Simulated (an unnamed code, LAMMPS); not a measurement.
# Gap against volume in glassy 76SiO2-24K2O (mol %) (114 atoms)

Density of this cell: 2.41 g/cm³. The cell holds 114 atoms: 29 Si, 18 K and 67 O. Its edges and angles: a = 12.168 Å, b = 12.152 Å, c = 12.072 Å, α = 91.8°, β = 89.4°, γ = 90.8°. The starting structure: 114 atoms (29 Si, 18 K, 67 O) placed at random at 2.38 g/cm³, melted at 4000 K for 10 ps at fixed volume with the Morse and Coulomb pair potential with partial charges (Pedone, Malavasi, Menziani, Cormack and Segre, J. Phys. Chem. B 110, 11780 (2006)). Quenched from 4000 K to 300 K at 25 K/ps and fixed volume, held 10 ps at zero pressure, then minimised at fixed cell.

Calculated with the unnamed code: Kohn-Sham DFT, PBE, PAW (set soft_2), plane waves; cutoff 420 eV, Γ point, gaussian smearing of 0.025 eV. The relaxed cell was scaled evenly and the atoms were relaxed at each volume. The gap is that between the highest filled and the lowest empty Kohn-Sham level on the run's k-points.

| volume (Å³/atom) | gap (eV) |
| --- | --- |
| 14.084 | 3.746 |
| 14.710 | 3.786 |
| 15.180 | ? |
| 15.649 | 3.716 |
| 16.118 | 3.669 |
| 16.588 | 3.580 |

**Question.** Fit a straight line in ln V to the rows given and interpolate to the withheld row.

Worked fit:

A volume deformation potential makes the spacing linear in u = ln(V/V0), with V0 = 15.649 Å³ the relaxed volume; v is the spacing.

```
u = ln(V/V0)  v (eV)
   -0.105361  3.7463
  -0.0618749  3.7862
           0   3.716
   0.0295590  3.6694
   0.0582684  3.5804
```

With n = 5: mean u = -0.0158816, mean v = 3.69966, Σ(u − ū)² = 0.017937, Σ(u − ū)(v − v̄) = -0.018112. Slope b = -0.018112 / 0.017937 = -1.0098; intercept a = v̄ − b ū = 3.6836.

At the withheld volume u = -0.03046, and v = a + b u.

Prediction at 15.180: 3.714 eV. The run gave 3.775 eV, so the fit is low by 0.060 eV (1.6 % of the value).

The rows follow a line only loosely (correlation 0.82 in size over all rows, under the 0.97 asked here), so the slope of -1.01 eV is a mean trend and no deformation potential. Among the rows given, the largest miss of the fit is at 16.588, by 0.044 eV (22 % of the range of the table).

Limits: The table spans 16 % in volume, wide for a linear law. Semilocal functionals tend to put gaps under measured ones. Only the Γ point is sampled. Defect or tail levels can set the spacing of a disordered cell.

Measured cost of this study's runs, whether or not they are used above (unnamed code, PBE, K18Si29O67, 114 atoms, k-mesh 1×1×1, cutoff 420 eV), all on 4 threads of Intel Xeon Platinum 8488C (Sapphire Rapids), shared host:

| run | runs | wall time |
| --- | --- | --- |
| SCF and DOS | 1 | 23 s |
| relaxation of atoms | 5 | 85 s to 2.7 min each |

[Logs are printed without paths, hosts, clocks, repeated set-up lines and the standing remarks that a program may print on its own settings, such as how far it seeks lower states.]

[Hosts, paths, dates, database ids (printed as entryN), source tags and the programs' standing remarks are cut or masked in the printed files.]
